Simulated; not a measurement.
# The energy per atom of IO2 (P2_1/c)

Wanted: IO2 (P2_1/c) at rest, in the settings of the defect cells.

Method: plane-wave PAW DFT, PBEsol; relaxation of a reference phase for chemical potentials; PAW set soft_1.

**1. The structure**

The structure is monoclinic, space group P2_1/c (No. 14). The conventional cell has a = 7.827 Å, b = 6.767 Å, c = 8.299 Å, α = 90.00°, β = 116.69°, γ = 90.00°. Nearest to I lie 2 O at 1.91 to 1.93 Å. Nearest to I lie 4 O at 1.79 to 2.14 Å. Nearest to O lie 1 I at 1.82 Å. Nearest to O lie 1 I at 1.79 Å. Nearest to O lie 2 I at 1.93 to 2.08 Å. Nearest to O lie 2 I at 1.91 to 2.14 Å. Farther neighbours and most contacts between anions are not listed.

**2. Reference phase**

Cell and atoms are relaxed together, until forces and stress fall under their thresholds.

Contents of pbesol/input.yaml:

```yaml
crystal:
  lattice:
    - [7.8274367, 0.0, 0.0]
    - [0.0, 6.7669021, 0.0]
    - [-3.727337, 0.0, 7.4148724]
  atoms:
    - { symbol: I, position: [0.85976197, 0.87376219, 0.68525461] }
    - { symbol: I, position: [0.14023803, 0.37376219, 0.81474539] }
    - { symbol: I, position: [0.14023803, 0.12623781, 0.31474539] }
    - { symbol: I, position: [0.85976197, 0.62623781, 0.18525461] }
    - { symbol: I, position: [0.31763152, 0.7459374, 0.14276132] }
    - { symbol: I, position: [0.68236848, 0.2459374, 0.35723868] }
    - { symbol: I, position: [0.68236848, 0.2540626, 0.85723868] }
    - { symbol: I, position: [0.31763152, 0.7540626, 0.64276132] }
    - { symbol: O, position: [0.05873161, 0.74054816, 0.50851749] }
    - { symbol: O, position: [0.94126839, 0.24054816, 0.99148251] }
    - { symbol: O, position: [0.94126839, 0.25945184, 0.49148251] }
    - { symbol: O, position: [0.05873161, 0.75945184, 0.00851749] }
    - { symbol: O, position: [0.31806579, 0.65306369, 0.34485039] }
    - { symbol: O, position: [0.68193421, 0.15306369, 0.15514961] }
    - { symbol: O, position: [0.68193421, 0.34693631, 0.65514961] }
    - { symbol: O, position: [0.31806579, 0.84693631, 0.84485039] }
    - { symbol: O, position: [0.69068953, 0.95598555, 0.44315806] }
    - { symbol: O, position: [0.30931047, 0.45598555, 0.05684194] }
    - { symbol: O, position: [0.30931047, 0.04401445, 0.55684194] }
    - { symbol: O, position: [0.69068953, 0.54401445, 0.94315806] }
    - { symbol: O, position: [0.69160587, 0.95183719, 0.78410942] }
    - { symbol: O, position: [0.30839413, 0.45183719, 0.71589058] }
    - { symbol: O, position: [0.30839413, 0.04816281, 0.21589058] }
    - { symbol: O, position: [0.69160587, 0.54816281, 0.28410942] }
basis:
  ecutwfc: 420
  xc_grid: 2
hamiltonian:
  xc: pbesol
  pseudopotentials: { kind: paw, paw: { folder: soft_1 }, xc_functional: pbe }
kpoints:
  mp_grid: { grid: [4, 4, 4] }
scf:
  occupations: { method: fermi_dirac, width: 0.01 }
  max_iter: 150
output:
  forces: true
  stress: true
relax:
  f_tol: 0.01
  max_steps: 60
  cell: {}
checkpoint:
  write: "../pbesol.run"
  compress: false
  write_wavefunctions: false
  write_every: 100000
```

Command:

```bash
dft run input.yaml --threads 4 --pin off --max-ram 6594MiB --backend cpu --events-out ev --progress --plain --runs-dir out
```

Numbers of over 12 decimals in the logs are rounded to 6 here.

The program printed:

```text
[... repeated set-up lines and file paths are left out, and long positions are rounded to six places ...]
Engine: dft, aarch64-unknown-linux-gnu
Pseudopotentials: kind: paw
Pseudopotential: I, paw, valence charge 17, recommended cutoff 420 eV (normal), soft_1/I.paw
Pseudopotential: O, paw, valence charge 6, recommended cutoff 420 eV (normal), soft_1/O.paw
Functional definition: PBEsol
  exchange = pbesol_x
  correlation = pbesol_c
Crystal: 24 atoms, lattice volume = 392.747 Å³
Basis set: ecut = 420 eV, 7657 PW (Γ), exchange–correlation on 108×96×120 points (8 copies of the dense FFT grid, shifted against one another)
Bands: 140, of which v1, the nominal top of the filled ones, is band 116 counted from 1 (115 counted from 0)
Symmetry: 4 space group operations
Space group: P21/c (ITA 14), of the structure as read, at distance tolerance 7.3e-5 Å
k-points: 30 of 64
Non-local potential: I, projectors of the file, l = 0: 2, l = 1: 2, l = 2: 2, l = 3: 1
Non-local potential: O, projectors of the file, l = 0: 2, l = 1: 2, l = 2: 1
PAW form: soft (Blöchl's): semilocal exchange-correlation on the pseudo side does not see the compensation charge
PAW frozen core: I, regenerated for the run's functional, and the local potential with it (the file was generated under x = pbe(κ = 0.804, μ = 0.219515), c = pbe(β = 0.066725))
PAW frozen core: O, regenerated for the run's functional, and the local potential with it (the file was generated under x = pbe(κ = 0.804, μ = 0.219515), c = pbe(β = 0.066725))
PAW one-centre angular grid: I, 590 points (default); XC on 64 Gauss nodes
PAW one-centre angular grid: O, 110 points (default); XC on 64 Gauss nodes
Initial density: superposition of atomic densities (chi_scale 0.1, normalization cell, long waves kept (reshape's long-wave potential 0.13 eV rms))
Initial wavefunctions: pseudopotential atomic-orbital guess
Functional: x = pbesol(κ = 0.804, μ = 0.123457), c = pbesol(β = 0.046)
SCF iter   1: F=—  HF=-68407.317041 eV  |F-HF|=—  |Δ(HF+E_count)|=         —  Δρ=9.13e-2  dr2=3.38e1  ethr=3.10e-3  ⟨swp⟩=6.4  Hψ=17327  notcnv=0  defer=223
preconditioner: auto → Resta (q_TF=auto, 2.499 Å⁻¹)  ε∞=4.2  [insulator: Δε(μ)=1.854 eV  Ē_g=12.943 eV  σ=0.010 eV  W_gap=1.00  n_scr=106 (ndim 8)  ℏωp=23.1 eV  f_vac=0.077  D(μ)=0.00/eV (n_scr^D=0)  ε∞_Penn≈4.2]
SCF iter   2: F=—  HF=-68399.641659 eV  |F-HF|=—  |Δ(HF+E_count)|=    7.68e0  Δρ=3.99e-2  dr2=2.81e0  ethr=3.10e-3  ⟨swp⟩=3.0  Hψ=7733  notcnv=0  defer=521
SCF iter   3: F=—  HF=-68399.041540 eV  |F-HF|=—  |Δ(HF+E_count)|=   6.00e-1  Δρ=1.79e-2  dr2=8.36e-1  ethr=1.21e-3  ⟨swp⟩=2.3  Hψ=5424  notcnv=0  defer=529
SCF iter   4: F=—  HF=-68398.878002 eV  |F-HF|=—  |Δ(HF+E_count)|=   1.64e-1  Δρ=4.57e-3  dr2=7.38e-2  ethr=3.60e-4  ⟨swp⟩=3.4  Hψ=6291  notcnv=0  defer=530
SCF iter   5: F=—  HF=-68398.875443 eV  |F-HF|=—  |Δ(HF+E_count)|=   2.56e-3  Δρ=2.41e-3  dr2=2.00e-2  ethr=3.18e-5  ⟨swp⟩=3.0  Hψ=6491  notcnv=0  defer=530
SCF iter   6: F=—  HF=-68398.875427 eV  |F-HF|=—  |Δ(HF+E_count)|=   1.53e-5  Δρ=7.91e-4  dr2=2.33e-3  ethr=8.61e-6  ⟨swp⟩=2.3  Hψ=5351  notcnv=0  defer=530
SCF iter   7: F=—  HF=-68398.876282 eV  |F-HF|=—  |Δ(HF+E_count)|=   8.55e-4  Δρ=5.97e-4  dr2=1.32e-3  ethr=1.00e-6  ⟨swp⟩=2.0  Hψ=5848  notcnv=0  defer=530
SCF iter   8: F=—  HF=-68398.876141 eV  |F-HF|=—  |Δ(HF+E_count)|=   1.41e-4  Δρ=6.88e-5  dr2=2.43e-5  ethr=5.70e-7  ⟨swp⟩=2.0  Hψ=5576  notcnv=0  defer=530
SCF iter   9: F=—  HF=-68398.876312 eV  |F-HF|=—  |Δ(HF+E_count)|=   1.71e-4  Δρ=2.60e-5  dr2=3.04e-6  ethr=1.05e-8  ⟨swp⟩=2.0  Hψ=5947  notcnv=0  defer=530
SCF iter  10: F=—  HF=-68398.876315 eV  |F-HF|=—  |Δ(HF+E_count)|=   3.66e-6  Δρ=2.57e-5  dr2=2.39e-6  ethr=1.31e-9  ⟨swp⟩=2.0  Hψ=5894  notcnv=0  defer=530
SCF iter  11: F=—  HF=-68398.876315 eV  |F-HF|=—  |Δ(HF+E_count)|=   2.09e-7  Δρ=8.04e-6  dr2=2.48e-7  ethr=1.03e-9  ⟨swp⟩=2.0  Hψ=5686  notcnv=0  defer=530
SCF iter  12: F=-68398.876315 eV  HF=-68398.876315 eV  |F-HF|=1.14e-8  |Δ(HF+E_count)|=   7.36e-8  Δρ=1.87e-6  dr2=1.76e-8  ethr=4.31e-11  ⟨swp⟩=4.0  Hψ=13560  notcnv=0
SCF 1 converged in 12 iterations: F = -68398.876315 eV  dr2 = 1.76e-8
  greatest PAW one-centre occupation: 1.000 electrons in one spin orbital (limit 2), on the I atom at site 6 (counted from 0), in its partial waves of l = 2
relax step   1: F+E_penalty+E_count = -68398.87631534 eV  Δ(F+E_penalty+E_count) = +0.000e0 eV  max|allowed force component| = 4.634e-1 eV/Å  Δτ_max = 0.0000 Å  P = +0.958 GPa  Ω = 392.747 Å³  (12 SCF iters, dr2 threshold 1.00e-7 eV, accepted)
[... the SCF cycles and remarks between the steps are left out from here to the last step ...]
relax step   2: F+E_penalty+E_count = -68398.93192838 eV  Δ(F+E_penalty+E_count) = -5.561e-2 eV  max|allowed force component| = 8.552e-1 eV/Å  Δτ_max = 0.0731 Å  P = +1.688 GPa  Ω = 382.318 Å³  energy of the carried Pulay correction = +2.314e-2 eV  (8 SCF iters, dr2 threshold 2.40e-6 eV, accepted)
relax step   3: F+E_penalty+E_count = -68399.00612041 eV  Δ(F+E_penalty+E_count) = -7.419e-2 eV  max|allowed force component| = 3.641e-1 eV/Å  Δτ_max = 0.0348 Å  P = +0.518 GPa  Ω = 385.515 Å³  energy of the carried Pulay correction = +1.598e-2 eV  (8 SCF iters, dr2 threshold 2.40e-6 eV, accepted)
relax step   4: F+E_penalty+E_count = -68399.04092263 eV  Δ(F+E_penalty+E_count) = -3.480e-2 eV  max|allowed force component| = 2.341e-1 eV/Å  Δτ_max = 0.0586 Å  P = +0.533 GPa  Ω = 378.704 Å³  energy of the carried Pulay correction = +3.130e-2 eV  (8 SCF iters, dr2 threshold 2.40e-6 eV, accepted)
relax step   5: F+E_penalty+E_count = -68399.04908089 eV  Δ(F+E_penalty+E_count) = -8.158e-3 eV  max|allowed force component| = 3.930e-2 eV/Å  Δτ_max = 0.0335 Å  P = -0.084 GPa  Ω = 380.993 Å³  energy of the carried Pulay correction = +2.612e-2 eV  (7 SCF iters, dr2 threshold 2.40e-6 eV, accepted)
relax step   6: F+E_penalty+E_count = -68399.05150630 eV  Δ(F+E_penalty+E_count) = -2.425e-3 eV  max|allowed force component| = 1.937e-2 eV/Å  Δτ_max = 0.0088 Å  P = -0.043 GPa  Ω = 380.382 Å³  energy of the carried Pulay correction = +2.750e-2 eV  (7 SCF iters, dr2 threshold 9.65e-8 eV, accepted)
relax step   7: F+E_penalty+E_count = -68399.05237082 eV  Δ(F+E_penalty+E_count) = -8.645e-4 eV  max|allowed force component| = 1.252e-2 eV/Å  Δτ_max = 0.0031 Å  P = -0.006 GPa  Ω = 380.095 Å³  energy of the carried Pulay correction = +2.815e-2 eV  (8 SCF iters, dr2 threshold 2.34e-8 eV, accepted)
relax step   8: F+E_penalty+E_count = -68399.05147941 eV  Δ(F+E_penalty+E_count) = +8.914e-4 eV  max|allowed force component| = 1.097e-2 eV/Å  Δτ_max = 0.0030 Å  P = -0.022 GPa  Ω = 380.479 Å³  energy of the carried Pulay correction = +2.728e-2 eV  (8 SCF iters, dr2 threshold 9.80e-9 eV, rejected (line search))
relax step   9: F+E_penalty+E_count = -68399.05237206 eV  Δ(F+E_penalty+E_count) = -1.247e-6 eV  max|allowed force component| = 5.121e-3 eV/Å  Δτ_max = 0.0017 Å  P = -0.003 GPa  Ω = 380.140 Å³  energy of the carried Pulay correction = +2.805e-2 eV  (9 SCF iters, accepted)
relax step  10: F+E_penalty+E_count = -68399.03108942 eV  Δ(F+E_penalty+E_count) = +2.128e-2 eV  max|allowed force component| = 5.099e-3 eV/Å  Δτ_max = 0.0000 Å  P = -0.106 GPa  Ω = 380.140 Å³  stress off target by 1.61e-1 GPa  SCF on the basis re-selected at this cell (its energy is not comparable with the rows above)  (7 SCF iters)
relax step  11: F+E_penalty+E_count = -68399.03383749 eV  Δ(F+E_penalty+E_count) = -2.748e-3 eV  max|allowed force component| = 4.043e-2 eV/Å  Δτ_max = 0.0080 Å  P = +0.071 GPa  Ω = 378.609 Å³  energy of the carried Pulay correction = +3.259e-3 eV  (8 SCF iters, dr2 threshold 6.46e-8 eV, rejected (line search))
relax step  12: F+E_penalty+E_count = -68399.03425270 eV  Δ(F+E_penalty+E_count) = -3.163e-3 eV  max|allowed force component| = 5.453e-3 eV/Å  Δτ_max = 0.0056 Å  P = -0.015 GPa  Ω = 378.959 Å³  energy of the carried Pulay correction = +2.587e-3 eV  (11 SCF iters, accepted)
iter 1 solved again at ethr=5.56e-7 eV; its pass at ethr=3.10e-3 eV (dr2=1.29e-3 eV) is discarded
SCF iter   1: F=—  HF=-68399.031422 eV  |F-HF|=—  |Δ(HF+E_count)|=         —  Δρ=2.21e-5  dr2=3.96e-7  ethr=5.56e-7  ⟨swp⟩=6.5  Hψ=31365  notcnv=0
eigensolver tolerance schedule: the retry pair's looser diagonalisation over-reported the residual by 3257.01 of it (diagonalisation noise at 1.40 of the residual, at the tolerance the schedule requests for it); [...]
SCF iter   2: F=—  HF=-68399.031588 eV  |F-HF|=—  |Δ(HF+E_count)|=   1.66e-4  Δρ=1.02e-5  dr2=1.20e-7  ethr=1.71e-10  ⟨swp⟩=3.2  Hψ=10595  notcnv=0
SCF iter   3: F=—  HF=-68399.031588 eV  |F-HF|=—  |Δ(HF+E_count)|=   5.81e-8  Δρ=5.24e-6  dr2=1.45e-8  ethr=5.17e-11  ⟨swp⟩=2.0  Hψ=5314  notcnv=0
SCF iter   4: F=—  HF=-68399.031588 eV  |F-HF|=—  |Δ(HF+E_count)|=   2.42e-8  Δρ=1.68e-6  dr2=3.92e-9  ethr=6.23e-12  ⟨swp⟩=2.0  Hψ=6462  notcnv=0
SCF iter   5: F=—  HF=-68399.031588 eV  |F-HF|=—  |Δ(HF+E_count)|=   1.76e-9  Δρ=4.48e-7  dr2=4.42e-10  ethr=1.69e-12  ⟨swp⟩=2.0  Hψ=5665  notcnv=0
SCF iter   6: F=-68399.031588 eV  HF=-68399.031588 eV  |F-HF|=2.91e-11  |Δ(HF+E_count)|=    0.00e0  Δρ=2.08e-7  dr2=1.08e-10  ethr=1.00e-12  ⟨swp⟩=4.0  Hψ=12809  notcnv=0
SCF 13 converged in 6 iterations: F = -68399.031588 eV  dr2 = 1.08e-10
relax step  13: F+E_penalty+E_count = -68399.03158831 eV  Δ(F+E_penalty+E_count) = +2.664e-3 eV  max|allowed force component| = 5.462e-3 eV/Å  Δτ_max = 0.0000 Å  P = -0.021 GPa  Ω = 378.959 Å³  stress off target by 4.93e-2 GPa  SCF on the basis re-selected at this cell (its energy is not comparable with the rows above)  (6 SCF iters)
basis re-selected at this cell: Δ(F+E_penalty+E_count) = +2.664e-3 eV, ΔP = -0.007 GPa vs the last step (what re-selecting the basis moved, of the pressure what is left beyond the Pulay correction that the steps carried, after the strain that the cell walked [...]
SCF converged after 6 iterations
Free energy (F): -68399.031588 eV
Harris-Foulkes:  -68399.031588 eV  (|F-HF|=2.91e-11)
Internal energy: -68399.031588 eV  (E = F + TS)
E sigma→0 (E₀):  -68399.031588 eV
Fermi energy:    8.802189 eV
--- Per-component energies (eV) ---
  E_band       = -3117.691837
  E_kinetic    = 3971.902346
  E_local      = -22259.914620  (includes V_loc(G=0)·N_el)
  E_nonlocal   = 1717.008656
  E_hartree    = 9493.921737
  E_xc         = -2000.839440
  E_vxc        = -2352.981504  (∫ρ·V_xc dr)
  E_paw        = -40061.282142  (= ΣΔE_a)
  E_vpaw       = -3181.543219  (= ΣTr[D̂ρ^β])
  E_aug_tail   = -0.007168  (compensation charges beyond the density's cutoff)
  E_ewald      = -19263.682651
  E_core_change = 3.861694  (= ΣΔE_core)
  E_smearing   = -0.000000  (= −TS)
  E_closure    = 0.000000  (closes the sum)
  Σ components = -68399.031588   (vs F -68399.031588, Δ=0.00e0)
--- Forces (eV/Å), atoms counted from 1 ---
  atom   1  I     -0.00125269    -0.00319853     0.00347469
  atom   2  I      0.00125269    -0.00319853    -0.00347469
  atom   3  I      0.00125269     0.00319853    -0.00347469
  atom   4  I     -0.00125269     0.00319853     0.00347469
  atom   5  I     -0.00202654     0.00363312    -0.00546216
  atom   6  I      0.00202654     0.00363312     0.00546216
  atom   7  I      0.00202654    -0.00363312     0.00546216
  atom   8  I     -0.00202654    -0.00363312    -0.00546216
  atom   9  O      0.00432106     0.00242414     0.00354935
  atom  10  O     -0.00432106     0.00242414    -0.00354935
  atom  11  O     -0.00432106    -0.00242414    -0.00354935
  atom  12  O      0.00432106    -0.00242414     0.00354935
  atom  13  O     -0.00210926    -0.00203006     0.00120414
  atom  14  O      0.00210926    -0.00203006    -0.00120414
  atom  15  O      0.00210926     0.00203006    -0.00120414
  atom  16  O     -0.00210926     0.00203006     0.00120414
  atom  17  O     -0.00322322     0.00281526     0.00051389
  atom  18  O      0.00322322     0.00281526    -0.00051389
  atom  19  O      0.00322322    -0.00281526    -0.00051389
  atom  20  O     -0.00322322    -0.00281526     0.00051389
  atom  21  O     -0.00167352     0.00041580    -0.00385399
  atom  22  O      0.00167352     0.00041580     0.00385399
  atom  23  O      0.00167352    -0.00041580     0.00385399
  atom  24  O     -0.00167352    -0.00041580    -0.00385399
  max |Σ_I F_I| component: 3.25e-18 eV/Å
--- Stress (GPa, compression-positive) ---
       -0.045369      -0.000000      -0.011374
       -0.000000      -0.002264       0.000000
       -0.011374       0.000000      -0.015961
  P = ⅓ Tr σ = -0.0212 GPa (-0.212 kbar)
--- Relaxed structure (11 steps of the walk, 9 accepted, 2 SCFs on fresh bases) ---
  F+E_penalty+E_count = -68399.03158831 eV   max|allowed force component| = 5.462e-3 eV/Å   (the final SCF, on the basis selected at the relaxed cell)
  cell:  # Å, volume = 378.9588 Å³
    - [7.675974, 0, 0.049854]
    - [0, 6.782119, 0]
    - [-3.607986, 0, 7.255926]
  atoms:
    - { symbol: I, position: [0.867027, 0.872467, 0.691422] }
    - { symbol: I, position: [0.132973, 0.372467, 0.808578] }
    - { symbol: I, position: [0.132973, 0.127533, 0.308578] }
    - { symbol: I, position: [0.867027, 0.627533, 0.191422] }
    - { symbol: I, position: [0.321712, 0.741979, 0.143936] }
    - { symbol: I, position: [0.678288, 0.241979, 0.356064] }
    - { symbol: I, position: [0.678288, 0.258021, 0.856064] }
    - { symbol: I, position: [0.321712, 0.758021, 0.643936] }
    - { symbol: O, position: [0.054537, 0.743341, 0.509723] }
    - { symbol: O, position: [0.945463, 0.243341, 0.990277] }
    - { symbol: O, position: [0.945463, 0.256659, 0.490277] }
    - { symbol: O, position: [0.054537, 0.756659, 0.009723] }
    - { symbol: O, position: [0.312963, 0.652519, 0.351471] }
    - { symbol: O, position: [0.687037, 0.152519, 0.148529] }
    - { symbol: O, position: [0.687037, 0.347481, 0.648529] }
    - { symbol: O, position: [0.312963, 0.847481, 0.851471] }
    - { symbol: O, position: [0.690861, 0.951982, 0.441840] }
    - { symbol: O, position: [0.309139, 0.451982, 0.058160] }
    - { symbol: O, position: [0.309139, 0.048018, 0.558160] }
    - { symbol: O, position: [0.690861, 0.548018, 0.941840] }
    - { symbol: O, position: [0.689638, 0.952330, 0.790013] }
    - { symbol: O, position: [0.310362, 0.452330, 0.709987] }
    - { symbol: O, position: [0.310362, 0.047670, 0.209987] }
    - { symbol: O, position: [0.689638, 0.547670, 0.290013] }
```

Run time: 6.7 min. Hardware: 4 threads of Arm Neoverse V1, shared host; peak memory 2 GiB; 27 min of CPU time.

The steps of the relaxation:

| step | energy less that of the first step (eV) | largest force component (eV/Å) | pressure (GPa) | volume (Å³) |
| --- | --- | --- | --- | --- |
| 1 | 0.0000 | 0.4634 | 0.96 | 392.75 |
| 2 | -0.0556 | 0.8552 | 1.69 | 382.32 |
| 3 | -0.1298 | 0.3641 | 0.52 | 385.51 |
| 4 | -0.1646 | 0.2341 | 0.53 | 378.70 |
| 5 | -0.1728 | 0.0393 | -0.08 | 380.99 |
| 6 | -0.1752 | 0.0194 | -0.04 | 380.38 |
| 7 | -0.1761 | 0.0125 | -0.01 | 380.09 |
| 8 | -0.1752 | 0.0110 | -0.02 | 380.48 |
| 9 | -0.1761 | 0.0051 | 0.00 | 380.14 |
| 10 | -0.1548 | 0.0051 | -0.11 | 380.14 |
| 11 | -0.1575 | 0.0404 | 0.07 | 378.61 |
| 12 | -0.1579 | 0.0055 | -0.01 | 378.96 |
| 13* | -0.1553 | 0.0055 | -0.02 | 378.96 |

Relaxation steps marked * repeat the geometry before them on a plane-wave basis chosen anew for their cell, so energy and pressure can jump there. The log counts 2 steps on a newly chosen plane-wave basis, not all of them marked here; energy and pressure can jump at such steps. Relaxation steps 8, 11 were tried and not accepted.

The run keeps the 4 symmetry operations that it works with, so distortions that break them were not tested.

| cell as run | before | after | change |
| --- | --- | --- | --- |
| a (Å) | 7.827 | 7.676 | -1.9 % |
| b (Å) | 6.767 | 6.782 | +0.2 % |
| c (Å) | 8.299 | 8.103 | -2.4 % |
| β (°) | 116.69 | 116.07 | -0.5 % |
| volume (Å³/atom) | 16.36 | 15.79 | -3.5 % |

The atoms that moved most (Å, as changes of fractional coordinates times the final cell):

| atom | dx | dy | dz | length |
| --- | --- | --- | --- | --- |
| O13 | -0.063 | -0.004 | 0.048 | 0.079 |
| O15 | 0.063 | 0.004 | -0.048 | 0.079 |
| O14 | 0.063 | -0.004 | -0.048 | 0.079 |
| O16 | -0.063 | 0.004 | 0.048 | 0.079 |
| I4 | 0.034 | 0.009 | 0.045 | 0.057 |
| I2 | -0.034 | -0.009 | -0.045 | 0.057 |
| I1 | 0.034 | -0.009 | 0.045 | 0.057 |
| I3 | -0.034 | 0.009 | -0.045 | 0.057 |

Final coordinates:

```
I O
1.0
     7.67597    0.00000    0.04985
     0.00000    6.78212    0.00000
    -3.60799    0.00000    7.25593
I O
8 16
Direct
  0.86703 0.87247 0.69142
  0.13297 0.37247 0.80858
  0.13297 0.12753 0.30858
  0.86703 0.62753 0.19142
  0.32171 0.74198 0.14394
  0.67829 0.24198 0.35606
  0.67829 0.25802 0.85606
  0.32171 0.75802 0.64394
  0.05454 0.74334 0.50972
  0.94546 0.24334 0.99028
  0.94546 0.25666 0.49028
  0.05454 0.75666 0.00972
  0.31296 0.65252 0.35147
  0.68704 0.15252 0.14853
  0.68704 0.34748 0.64853
  0.31296 0.84748 0.85147
  0.69086 0.95198 0.44184
  0.30914 0.45198 0.05816
  0.30914 0.04802 0.55816
  0.69086 0.54802 0.94184
  0.68964 0.95233 0.79001
  0.31036 0.45233 0.70999
  0.31036 0.04767 0.20999
  0.68964 0.54767 0.29001
```

This step gave:

```yaml
energy_per_atom_on_the_program_s_zero: -2849.9596 eV
```

The relaxation ends with a largest force component of 0.0055 eV/Å and a pressure of -0.02 GPa.

**3. Summary of results**

| Item | Value |
| --- | --- |
| formation energy from I (solid I2 (Cmce)) and O (O2 molecule) | -0.304 eV/atom |
| volume per atom, start and end | 16.36 and 15.79 Å³ |
| cell vectors at the end, lengths | 7.676, 6.782, 8.103 Å |

In words: The cell shrank by 3.5 % in volume. First to last step the energy falls by 0.155 eV, across changes of basis; the largest move, 0.08 Å, is that of O13 and 3 other atoms alike. The energy per atom is on the program's own zero and has a meaning only in differences between runs alike.

[Logs are printed without paths, hosts, clocks, repeated set-up lines and the standing remarks that a program may print on its own settings, such as how far it seeks lower states.]

[Elemental Th, Pa, Ac and Ra were run at their measured lattice, without relaxation.]

[Hosts, paths, dates, database ids (printed as entryN), source tags and the programs' standing remarks are cut or masked in the printed files.]
